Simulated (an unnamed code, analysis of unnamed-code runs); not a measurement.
Computed results, one entry a study.

### Moving an added hole between Fe sites in NaFeF3 (Cmcm)

The cell holds 60 atoms: 12 Na, 12 Fe and 36 F. Its edges and angles: a = 9.391 Å, b = 10.232 Å, c = 7.412 Å, α = 90.0°, β = 90.0°, γ = 90.0°. It derives from NaFeF3 (space group Cmcm). Nearest the centre at fractional (0.333, 0.500, 0.500): F33 at 1.35 Å, F35 at 1.35 Å, Fe6 at 1.57 Å, Fe26 at 1.58 Å, F10 at 2.49 Å, F12 at 2.50 Å, F30 at 2.52 Å, F32 at 2.52 Å. The cell carries charge +1.

* method: plane-wave PAW DFT, PBEsol+U; relaxation of all atoms of a supercell at fixed charge in a uniform background; PAW set soft_1 (and 3 further levels or steps)
* program: the unnamed code and analysis of the unnamed code runs 0.2.0
* settings of one run: cutoff 420 eV, 1×1×1 k-mesh, smearing width 0.01 eV, sites (25, 5), host order antiferromagnetic in the unit cell, high spin, PAW set soft 1, cell from the host's, relaxed in a run of its own, Hubbard terms Fe d U_eff 5 eV
* cost: 14 runs, 9.5 min in all on 8 threads of Arm Neoverse V2, shared host (the runs of this entry)
* notes: The cell carries charge +1 in a uniform background. The run is spin-polarised, with a total moment of 1.00 μB a cell (absolute 48.27). One k-point samples the zone, so gaps and level spacings can miss the band edges. A straight line need not be the lowest path, so the true barrier at this U can be lower, or higher if the ends can still break their symmetry. The magnetic order was assumed and need not be the ground state. The total moment is locked, so a carrier of the other spin direction was not tried. What this leaves open: sampling at the zone centre alone can move energies of charged and open-shell states by tenths of an eV or more in cells of this size; the images are only 7.4 Å apart; gap and trapping depend on the U chosen (Fe d 5.0 eV).
* barrier forward: 0.40 eV
* barrier backward: 0.40 eV
* distance of the two sites without the carrier: 3.13 Å
* carrier at the midpoint: on one site

On this line the hole must cross 0.40 eV to hop 3.13 Å; both ends have the same energy within 0.005 eV. At the midpoint the lowest state found keeps the carrier on one site, so the two localised curves cross in a cusp. This suggests weak coupling and a hop slower than the barrier alone implies, though U itself penalises the shared state. The start with the carrier shared fell onto one site.

[Hosts, paths, dates, database ids (printed as entryN), source tags and the programs' standing remarks are cut or masked in the printed files.]
